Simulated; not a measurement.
# Monolayer HfNCl, strain -4 %: surface electronic structure, part 2 of 2

Aim: the bands that angle-resolved photoemission would see on monolayer HfNCl, strain -4 %, and the vacuum level. Spin–orbit coupling is left out of the bands unless a step names it.

DFT, PBEsol, plane-wave PAW, scalar-relativistic; PAW set soft_1.

So far, gap on the k-mesh (eV): step 2 (relaxing the atoms) 2.38.

### 3. Layer-resolved bands, DOS and potential (continued)

A(k,E), total over k along the path and E. Zero: valence-band maximum.

Ten even steps from '_' (0.07 eV⁻¹) to '@' (4.06 eV⁻¹), each cell a mean:
```
..::++****++--::--++++======++====::::::--==++++++++**==::..
++++++++==::::::--++++------==++======++******######**++++++
......--==++**++====**@@@@@@##====------==++####**--::......
____..::--++++++++++++++**++====++**######++--::::--::______
::::::::--::::--==++************++--::..__....::--::..::::::
....::::________________....______________________..::::....
--::..________________________________________________..::--
____________________________________________________________
____________________________________________________________
____________________________________________________________
________________..::::------::::..__________________________
----------::----::..............::----------==++++++==------
::::----::........::==##@@##==--::..::--====--::::::------::
++++++++**##########@@##++**@@%%##****++========--------==++
==++******######%%##--......--**####%%@@%%##********++++++==
==--::::--==++##**==------------**##==----++**++++++++======
##%%%%##++==++++++**##**++******++++##******##%%%%%%%%@@%%##
@@%%%%%%@@@@##++++**##%%@@%%##****++**##************##%%%%@@
++++******++********####**####**++++++++++++============++++
------------------::..........::------::..............::----
______________________________________..::--::::::--::..____
____________________________________________......__________
```
Columns: k along the path (Å⁻¹) from 0 to 2.90; rows upwards: E (eV) from -6.51 to 6.03.

A(k,E), top over k along the path and E. Zero: valence-band maximum.

Ten even steps from '0' (0.02 eV⁻¹) to '9' (1.60 eV⁻¹), each cell a mean:
```
113443222444344432112333334311
444321112333333332334444554444
111123332346664322222233321111
000112223223332233333211011000
011000112333333322100000000110
000000000000000000000000000000
000000000000000000000000000000
000000000000000000000000000000
000000000000000000000000000000
000000000000000000000000000000
000000000111111100000000000000
000001111000100011111111110000
001100001247984311111100001110
211233456797579865432222111111
223445556731112665677666543322
222234455322322255323444454222
888643453333233334543345567998
877787522223442222465555555678
444433333333233333345544444444
333222221100000111110011111223
000000000000000000001111111100
000000000000000000000000000000
```
Columns: k along the path (Å⁻¹) from 0 to 2.90; rows upwards: E (eV) from -6.51 to 6.03.

A(k,E), middle over k along the path and E. Zero: valence-band maximum.

Ten even steps from '0' (0.04 eV⁻¹) to '9' (2.34 eV⁻¹), each cell a mean:
```
124443212210001121112344334311
444432112331113433345555555444
111235543357775333334577631111
001345555444544456777533233100
333242234566666553210123332333
113300000000000000000000013311
331000000000000000000000000233
000000000000000000000000000000
000000000000000000000000000000
000000000000000000000000000000
000000001233333210000000000000
444433332100000123333467776554
234332100011211111135543334442
765677643221112223454444443357
455554544310001244554222234554
321111233222222234312333333333
123332234566666543466667654321
554444446789998876433333345555
334455566677777654432111111233
222233333211111233321000000122
000000000000000000012222222100
000000000000000000000001100000
```
Columns: k along the path (Å⁻¹) from 0 to 2.90; rows upwards: E (eV) from -6.51 to 6.03.

Peaks of A(k,E) at the labelled points: for each region the eleven nearest the zero at most, each over 6 % of that point's highest, and the highest may be left out; weight and spread sum the levels within three half widths or 0.3 eV, so near peaks share levels. Peaks of the spectral function, the first 40 of 91 rows:

```csv
point,weight on,E (eV),A (1/eV),weight near the peak,rms spread of levels (eV)
K,total,-4.83,4.536,2,0
K,total,-4.03,6.468,3,0.035
K,total,-3.39,4.741,2,0.016
K,total,-2.53,4.546,2,0
K,total,-1.53,4.449,2,0
K,total,-0.49,2.27,1,0
K,total,2.39,2.22,1,0
K,total,3.29,2.233,1,0
K,total,5.09,4.356,2,0
K,top,-4.83,1.48,0.654,0
K,top,-4.01,2.19,0.966,0.015
K,top,-3.39,2.052,0.902,0.016
K,top,-2.53,0.942,0.4,0
K,top,-1.53,0.591,0.257,0
K,top,2.39,0.257,0.112,0
K,top,3.29,0.322,0.142,0
K,top,5.09,1.25,0.577,0
K,middle,-4.83,1.528,0.67,0
K,middle,-4.07,2.283,1.05,0.026
K,middle,-3.39,0.595,0.178,0.016
K,middle,-2.53,2.618,1.182,0
K,middle,-1.53,3.18,1.445,0
K,middle,-0.49,2.013,0.908,0
K,middle,2.39,1.637,0.744,0
K,middle,3.29,1.503,0.677,0
K,middle,5.09,1.799,0.821,0
Γ,total,-4.69,2.749,3,0.212
Γ,total,-4.25,5.051,4,0.293
Γ,total,-3.67,5.417,3,0.098
Γ,total,-2.81,2.45,1,0
Γ,total,-1.33,8.449,4,0.018
Γ,total,-0.01,2.265,1,0
Γ,total,3.49,4.521,2,0
Γ,total,4.17,3.381,4,0.16
Γ,total,4.51,6.59,4,0.16
Γ,total,5.39,2.525,1,0
Γ,total,5.91,2.387,1,0
Γ,top,-4.69,0.555,0.425,0.224
Γ,top,-4.23,0.662,0.625,0.179
Γ,top,-3.85,1.165,0.866,0.214
```

The DOS has structure finer than the step of the table below, so its rows give means over 1 eV, whole bins alone (the curve runs from -17.3 to 5.56 eV). Peaks (eV: height): total -10.6: 106; Hf 4f -10.6: 105; Cl 3p -4.2: 3.99, -3.5: 3.77, -2.2: 4.65, -1.7: 3.04; N 2p -4.2: 2.58, -2.2: 2.21, -1.7: 2.85, -0.6: 4.26; Hf 5d -4.2: 1.87, 3.9: 3.38, 4.4: 3.26, 5.1: 4.69.

* holds the states left over by the projection beside any projected weight of its own. The DOS by E, zero at the valence-band maximum; means over each step; 7 of 9 lines; values in states/eV/cell:

```csv
E (eV),total,Hf 4f,Cl 3p,N 2p,Hf 5d,N 2s,Hf 6s
-16,0.0524,0,2.5e-4,1.2e-4,1.3e-4,0.00503,0.0150
-15,3.39,0.00455,0.0181,0.00975,0.185,0.0533,0.242
-14,1.07,0.0148,0.00267,0.00564,0.0864,0.267,0.0800
-13,3.25,0.180,0.00431,0.0178,0.643,2.03,0.170
-12,0.236,0.0156,2.8e-4,2.5e-4,0.0527,0.156,9.8e-4
-11,24.8,24.6,0.0124,0.110,0.0380,0.0545,0.0152
-10,3.19,3.07,0.00351,0.0114,0.0352,0.0559,0.00851
-9,0,0,0,0,0,0,0
-8,0,0,0,0,0,0,0
-7,0,0,0,0,0,0,0
-6,0.536,0.00294,0.129,0.190,0.151,0.00107,0.0524
-5,2.76,0.0105,0.994,0.849,0.667,0.0194,0.139
-4,6.56,0.0202,3.02,1.75,1.41,0.0517,0.134
-3,4.48,0.0188,2.46,1.03,0.781,0.0340,0.0637
-2,6.02,0.0424,3.24,1.93,0.645,0.0142,0.0498
-1,2.99,0.0235,0.666,1.81,0.407,0.00401,0.0159
0,0.661,0.00450,0.120,0.448,0.0620,0.00317,0.00693
1,0,0,0,0,0,0,0
2,0.0614,0,0.00465,0.00698,0.0479,2.2e-5,4.2e-4
3,0.823,0.00135,0.0314,0.0934,0.650,0.00347,0.0181
4,4.02,0.00520,0.191,0.412,3.05,0.0444,0.110
5,4.28,0.00270,0.324,0.197,3.15,0.0821,0.137
```

Sums over each group's atoms; a table of it gives point samples, which can step over narrow peaks. The DOS of the group by E, zero at the valence-band maximum; 7 of 14 lines; values in states/eV:

```csv
E (eV),layer 2: Hf 4f,layer 3: Hf 4f,layer 1: Cl 3p,other layers: Cl 3p,layer 2: N 2p,layer 3: N 2p,layer 2: Hf 5d
-16,0,0,0,0,0,0,0
-14,0.00355,0.00355,2.5e-4,2.5e-4,0.00122,0.00122,0.00698
-12,0,0,0,0,0,0,0
-10,0.00359,0.00359,1.3e-5,1.3e-5,1.1e-5,1.1e-5,1.2e-4
-8,0,0,0,0,0,0,0
-6,0.00106,0.00106,0.0498,0.0498,0.0716,0.0716,0.0599
-4,0.0108,0.0108,1.56,1.56,0.890,0.890,0.685
-2,0.0189,0.0189,1.42,1.42,0.853,0.853,0.314
0,0.00140,0.00140,0.0475,0.0475,0.146,0.146,0.0144
2,0,0,6.5e-5,6.5e-5,7.6e-5,7.6e-5,5.6e-4
4,0.00275,0.00275,0.0938,0.0938,0.226,0.226,1.48
```

This run's widths, added to any smearing of the DOS itself: Gaussian 0.1 eV, Lorentzian 0.05 eV plus 0.05 an eV of depth. The intensity by binding energy, zero at the valence-band maximum; values in % of the maximum within 13 eV:

```csv
binding energy (eV),21.2 eV,40.8 eV,1253.6 eV,1486.7 eV,5950 eV
-1,0.866,0.906,0.0817,0.0831,0.117
0,8.83,11.2,0.157,0.164,0.343
1,29.0,36.8,0.369,0.402,1.17
2,78.1,64.0,1.06,1.14,3.06
3,56.1,40.6,0.902,0.987,2.92
4,94.5,80.3,1.42,1.58,5.33
5,37.1,36.1,0.784,0.858,2.65
6,9.06,9.50,0.563,0.582,1.07
7,1.48,1.90,0.740,0.744,0.846
8,0.727,1.57,1.37,1.37,1.45
9,0.447,2.49,3.46,3.47,3.56
10,-,11.1,20.3,20.3,20.4
11,-,25.6,49.9,49.9,50.0
12,-,9.23,5.41,5.44,6.18
13,-,26.1,2.82,2.92,5.64
14,-,11.1,1.51,1.61,4.84
15,-,12.7,1.54,1.74,7.98
16,-,2.63,0.522,0.557,1.66
17,-,1.03,0.299,0.310,0.651
```

Maxima picked by a test of local sharpness, so broad peaks and shoulders can be missing; peaks within 0.45 eV of a curve's cut are left out. Valence peaks, by row:

```csv
photon energy (eV),binding energy (eV),height (% of the maximum within 13 eV),main shell,its share (%)
21.2,4.161,99.32,Cl 3p,42.59
21.2,3.511,96.37,Cl 3p,44.37
21.2,2.261,100,Cl 3p,56.48
21.2,1.761,88.28,Cl 3p,43.15
21.2,0.6108,73.47,N 2p,69.77
40.8,14.66,16.89,Cl 3s,63.35
40.8,12.81,27.97,N 2s,53.4
40.8,10.66,49.58,Hf 4f,86.47
40.8,4.211,85.29,N 2p,53.39
40.8,3.461,79.59,N 2p,50.75
40.8,2.261,75,N 2p,63.09
40.8,1.761,82.28,N 2p,71.35
40.8,0.6108,100,N 2p,85.88
1254,10.66,100,Hf 4f,99.9
1487,10.66,100,Hf 4f,99.88
5950,14.66,10.25,Cl 3s,85.35
5950,12.71,6.064,Hf 4f,44.62
5950,10.66,100,Hf 4f,99.44
```

The planar mean, electrostatic potential oscillates, so the rows of the table below give means over windows of 1 Å about each position, cut where the curve ends. Its maxima inside the range that stand out by 2 % of the span (Å: eV): 8.2: -1.78, 10.6: 1.51, 13.0: -1.78. Its minima: 7.5: -5.42, 9.6: -13.8, 11.6: -13.8, 13.7: -5.42.

From the valence-band maximum. Table of planar mean, electrostatic potential by z; means over each step:

```csv
z (Å),"planar mean, electrostatic potential (eV)"
0,6.40
1,6.40
2,6.40
3,6.40
4,6.39
5,6.38
6,5.84
7,-1.48
8,-3.52
9,-9.11
10,-7.46
11,-4.44
12,-10.8
13,-3.53
14,-3.22
15,5.22
16,6.36
17,6.39
18,6.40
19,6.40
20,6.40
21,6.40
```

The intensity has structure finer than the step of the table below, so its rows give means over 1 eV, whole bins alone (the curve runs from -17.3 to 1.46 eV). Peaks (eV: height): Cl K-beta -2.3: 100.0; Cl K-beta, E along x -2.3: 100; Cl K-beta, E along y -2.3: 100; Cl K-beta, E along z -3.7: 99.0, -2.3: 99.4; Cl L2,3 -14.6: 99.4.

Shapes are the site's partial DOS without matrix elements, which overweights lines from ligand s bands. The intensity by emission energy less the core level's binding energy, zero at the valence-band maximum; means over each step; 7 of 10 lines; values in % of the unpolarised maximum:

```csv
emission energy less the core level's binding energy (eV),Cl K-beta,"Cl K-beta, E along x","Cl K-beta, E along y","Cl K-beta, E along z","Cl L2,3",Hf L-beta5,N K
-16,0.419,0.390,0.390,0.477,16.6,18.3,0.156
-15,0.648,0.574,0.574,0.795,74.5,23.9,0.341
-14,0.646,0.579,0.579,0.778,44.3,29.3,0.431
-13,0.672,0.646,0.646,0.724,10.4,32.3,0.640
-12,0.779,0.766,0.766,0.804,3.53,31.7,0.572
-11,1.10,1.07,1.07,1.15,1.93,29.6,2.57
-10,1.34,1.30,1.30,1.41,1.21,28.9,1.57
-9,1.69,1.67,1.67,1.74,0.730,30.9,0.614
-8,2.59,2.56,2.56,2.64,0.533,37.1,0.768
-7,4.78,4.78,4.78,4.79,0.439,48.7,1.54
-6,13.1,13.3,13.3,12.7,0.677,66.2,9.17
-5,41.6,39.2,39.2,46.4,2.06,85.7,31.1
-4,83.5,79.1,79.1,92.4,2.73,98.2,57.8
-3,87.5,90.5,90.5,81.6,1.52,96.9,41.4
-2,87.3,88.5,88.5,84.8,0.554,84.7,64.9
-1,35.6,39.4,39.4,28.1,0.231,67.5,63.6
0,11.8,12.1,12.1,11.3,0.254,49.7,22.1
```

Shapes are the site's partial DOS without matrix elements, which overweights lines from ligand s bands. Emission peaks, by row:

```csv
line,energy (eV),height (%)
Cl K-beta,-3.611,88.8
Cl K-beta,-2.311,100
"Cl K-beta, E along x",-2.361,100.3
"Cl K-beta, E along y",-2.361,100.3
"Cl K-beta, E along z",-3.761,99.1
"Cl K-beta, E along z",-2.311,99.77
"Cl L2,3",-14.66,100
Hf L-beta5,-3.611,100
N K,-4.161,62.11
N K,-2.211,63.81
N K,-1.761,76.16
N K,-0.6108,100
"N K, E along x",-3.911,64.77
"N K, E along x",-2.261,64.24
"N K, E along x",-1.761,98.92
"N K, E along x",-0.6108,76.57
"N K, E along y",-3.911,64.77
"N K, E along y",-2.261,64.24
"N K, E along y",-1.761,98.92
"N K, E along y",-0.6108,76.57
"N K, E along z",-4.311,69.22
"N K, E along z",-3.461,47.29
"N K, E along z",-2.211,64.26
"N K, E along z",-0.6108,146.9
```

Recipe: projected DOS times atomic cross section and asymmetry factor (unpolarised light, 54.7° from the beam), occupied states only, Fermi edge at 300 K, a Lorentzian width of 0.05 eV growing by 0.05 eV per eV of binding energy, and a resolution of 0.1 eV. Each atom is damped by exp[−depth/(λ cos θ)], θ = 30° from the normal, λ from the universal curve. Curves are cut 10 eV under the photon energy, above any shell that the free atom's threshold puts out of reach, or at the lower edge of the window: 9.6 eV at 21.2 eV, 17.4 eV at 40.8 eV, 17.4 eV at 1253.6 eV, 17.4 eV at 1486.7 eV and 17.4 eV at 5950 eV. A star in tables and legends marks shells that hold the states left over by the projection (0.3 % of the filled ones), a stand-in for orbitals that the files don't project on. Matrix elements of the solid and inelastic losses aren't modelled, nor non-dipole terms, which matter above 3 keV.

Share of each shell in the spectrum's area (%), by photon energy:

```csv
shell,21.2 eV,40.8 eV,1253.6 eV,1486.7 eV,5950 eV
Cl 3s,0.0,4.0,1.8,2.1,10.4
Cl 3p,41.5,7.5,1.8,1.9,2.7
Hf 5d,24.9,25.3,1.9,2.3,10.1
Hf 4f,0.0,9.9,93.7,92.7,73.6
N 2s,0.0,6.2,0.7,0.7,1.8
N 2p,33.4,47.1,0.1,0.1,0.1
```

Cross sections used, in Mb an electron:

```csv
shell,21.2 eV,40.8 eV,1253.6 eV,1486.7 eV,5950 eV
Cl 3s,-,0.19,0.0018,0.0012,4.5e-5
Cl 3p,2.7,0.12,6.3e-4,3.8e-4,4.0e-6
Hf 5d,4.4,1.1,0.0014,1.0e-3,3.1e-5
Hf 4f,-,0.078,0.013,0.0073,4.2e-5
N 2s,-,0.52,9.1e-4,5.8e-4,1.0e-5
N 2p,3.1,1.3,5.1e-5,2.8e-5,1.2e-7
```

Regions along c: top from 12.2 to 17.8 Å, middle from 9.0 to 12.2 Å. The top region's edge passes close to a layer, so the weights are only a guide.

States with weight above 0.08 nearest the zero at K of the zone, within the window kept, -5.9 to 6.1 eV (levels that the program groups as degenerate share a row):

```csv
E (eV),"weight, total","weight, top","weight, middle"
-4.83,2.00,0.65,0.67
-4.07,1.00,0.04,0.90
-4.00,2.00,0.92,0.15
-3.41,1.00,0.45,0.09
-3.38,1.00,0.45,0.09
-2.52,2.00,0.40,1.18
-1.53,2.00,0.26,1.45
-0.50,1.00,0.04,0.91
2.38,1.00,0.11,0.74
3.30,1.00,0.14,0.68
```

States with weight above 0.08 nearest the zero at Γ of the zone, within the window kept, -5.9 to 6.1 eV (levels that the program groups as degenerate share a row):

```csv
E (eV),"weight, total","weight, top","weight, middle"
-4.25,2.00,0.21,1.54
-3.87,1.00,0.42,0.16
-3.66,2.00,0.24,1.47
-2.81,1.00,0.35,0.30
-1.34,2.00,0.84,0.31
-1.30,2.00,0.88,0.24
0.00,1.00,0.15,0.68
3.49,2.00,0.43,1.08
4.15,1.00,0.20,0.58
4.49,2.00,0.51,0.95
```

States with weight above 0.08 nearest the zero at M of the zone, within the window kept, -5.9 to 6.1 eV (levels that the program groups as degenerate share a row):

```csv
E (eV),"weight, total","weight, top","weight, middle"
-3.81,1.00,0.35,0.29
-3.26,1.00,0.15,0.69
-3.19,1.00,0.15,0.68
-3.13,1.00,0.41,0.17
-2.48,1.00,0.48,0.03
-2.20,1.00,0.38,0.24
-1.63,1.00,0.16,0.67
-0.78,1.00,0.04,0.91
-0.62,1.00,0.12,0.74
3.73,1.00,0.13,0.72
```

The largest force component on a free atom is 0.070 eV/Å. The relaxation held a dispersion term that this run leaves out, so the two needn't agree; the term doesn't enter the levels.

### 4. Results

| Item | Value |
| --- | --- |
| ionisation potential | 6.40 eV |
| electron affinity (Kohn–Sham) | 4.01 eV |
| Hf 5d centre of the filled part above −10 eV, from the plotted curve, layer 3 | -3.38 eV |

In words: The valence top of monolayer HfNCl, strain -4 % lies 6.40 eV below the vacuum and the lowest empty level 4.01 eV. The gap on the path is indirect, from Γ to K. At 21.2 eV the valence spectrum has its highest listed peaks within 9.15 eV at 0.6 eV (N 2p), 1.8 eV (mixed, Cl 3p leading), 2.3 eV (Cl 3p), 3.5 eV (mixed, Cl 3p leading) and 4.2 eV (mixed, Cl 3p leading). At 1486.7 eV the valence spectrum has its highest listed peak within 13 eV at 10.7 eV (Hf 4f). The shell named is the one with most of the intensity, cross sections included, not always the one with most states there. In the main run, from 1486.7 eV towards hard X-rays the Cl 3s share grows by 8 points, as its cross section falls more slowly with photon energy than those of the shells it gains on. The structure comes from a computed Materials Project entry, not from a measurement. The strain counts from the parent's lattice, not from this functional's own. Semilocal functionals put filled localised shells such as Hf 4f too near the top of the filled states. Spin–orbit coupling is left out, which matters for the heavy atoms here. The affinity uses the Kohn–Sham gap, which is too small, so the true affinity is lower and the true ionisation potential usually higher.

Run times and hardware (HfNCl, 6 atoms, cutoff 420 eV), all on 4 threads of Intel Xeon at 2.50GHz (Skylake/Cascade Lake), shared host:

| run | level | k-mesh | wall time |
| --- | --- | --- | --- |
| relaxation of atoms | PBEsol+D3(BJ) | 6×6×1 | 16 s |
| SCF, states at listed k-points and DOS | PBEsol | 12×12×1 | 19 s |

[Logs are printed without paths, hosts, clocks, repeated set-up lines and the standing remarks that a program may print on its own settings, such as how far it seeks lower states.]

[Hosts, paths, dates, database ids (printed as entryN), source tags and the programs' standing remarks are cut or masked in the printed files.]

[Maps of the electrostatic potential energy from the program leave out the sawtooth potential of an applied field or a dipole correction, so their vacuum need not be flat; work functions include it.]
